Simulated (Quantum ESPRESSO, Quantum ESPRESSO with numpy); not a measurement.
## Tellurium: pressure against V/V0, fitted and tested on a withheld row

The database entry behind the starting cell differs from later determinations by our own check (inner coordinate of an old entry), so it need not match the best structure at ambient conditions.

System: Tellurium, 3 Te in the cell, space group P3_121. Cell as run: a = 4.476, b = 4.476, c = 5.955 Å, angles 90.0, 90.0, 120.0°, 3 atoms. From the study “Tellurium: band edges against volume”.

Method: DFT PBE, scalar-relativistic, plane waves, GBRV ultrasoft pseudopotentials (Quantum ESPRESSO 7.5). Settings shared by all rows: cutoff 40 Ry, 9×9×6 k-mesh, Gaussian occupations. A parabola through the 4 volumes nearest rest with the conduction minimum at H gives dE_g/dlnV = 2.05 eV at V/V0 = 1, and the pressures give a bulk modulus of 22 GPa there, so the gap moves by -95 meV/GPa. Semilocal functionals usually give gaps that are too small, and light masses that are too light along with them. Spin–orbit coupling is left out, which can shift and split bands of the heavier elements.

Members whose band edges left the searched points are left out, since their least gap was not located; members whose band-edge run was cut off are left out.

Results; the value marked ? is withheld:

```
V/V0  pressure (GPa)
0.88            4.66
0.91            3.02
0.94            1.74
1.02           -0.37
1.04               ?
1.06           -0.90
```

**Question.** Choose a law, fit it, and give the withheld pressure (V/V0 = 1.04).

**Law.** The bulk modulus is B = −dP/d ln V, and it changes with volume, so the pressure is fitted as a parabola in u = ln(V/1.02). In symbols, P = c0 + c1 u + c2 u², with pressure in GPa.

**Fit.** Least squares on 5 rows gives c0 = -0.407, c1 = -16.7989 and c2 = 117.805.

```
V/V0          u  computed     fit  computed − fit
0.88   -0.14764      4.66   4.641           0.019
0.91   -0.11411      3.02   3.044          -0.024
0.94  -0.081678      1.74   1.751          -0.011
1.02          0     -0.37  -0.407           0.037
1.06   0.038466     -0.90  -0.879          -0.021
```

At V = 1.02, where u = 0, the slope gives B = −dP/d ln V = 16.8 GPa. The fit crosses zero pressure at u = -0.0211, V = 0.9987.

**Prediction.** At V/V0 = 1.04, u = 0.019418, so the law predicts -0.689 GPa. The computed value is -0.67 GPa, 0.019 above the prediction. The row lies between fitted rows, so this is an interpolation. The miss is smaller than the rms residual of the fit, 0.024.

Wall times in the study that this comes from, which may hold more runs than are used here (Quantum ESPRESSO's pw.x, PBE, Te, 3 atoms, cutoff 40 Ry), all on 8 MPI ranks of Intel Xeon 6975P-C (Granite Rapids), shared host:

| run | k-mesh | dense mesh | runs | wall time |
| --- | --- | --- | --- | --- |
| SCF | 6×6×4 | – | 1 | 4 s |
| cell relaxation | 9×9×6 | – | 10 | 13 to 74 s each |
| SCF | 9×9×6 | – | 1 | 7.9 s |
| states at fixed density | 12×12×8 | 12×12×8 | 9 | 9.4 to 12 s each |
| bands at fixed density | – | – | 33 | 4 to 27 s each |

Each time is that of one step. Some steps read the files of earlier runs, which need not all be listed here.

[Launcher and loader lines and one remark on files are left out of these logs.]

[Logs are printed without paths, hosts, clocks, repeated set-up lines and the standing remarks that a program may print on its own settings, such as how far it seeks lower states.]

[Hosts, paths, dates, database ids (printed as entryN), source tags and the programs' standing remarks are cut or masked in the printed files.]
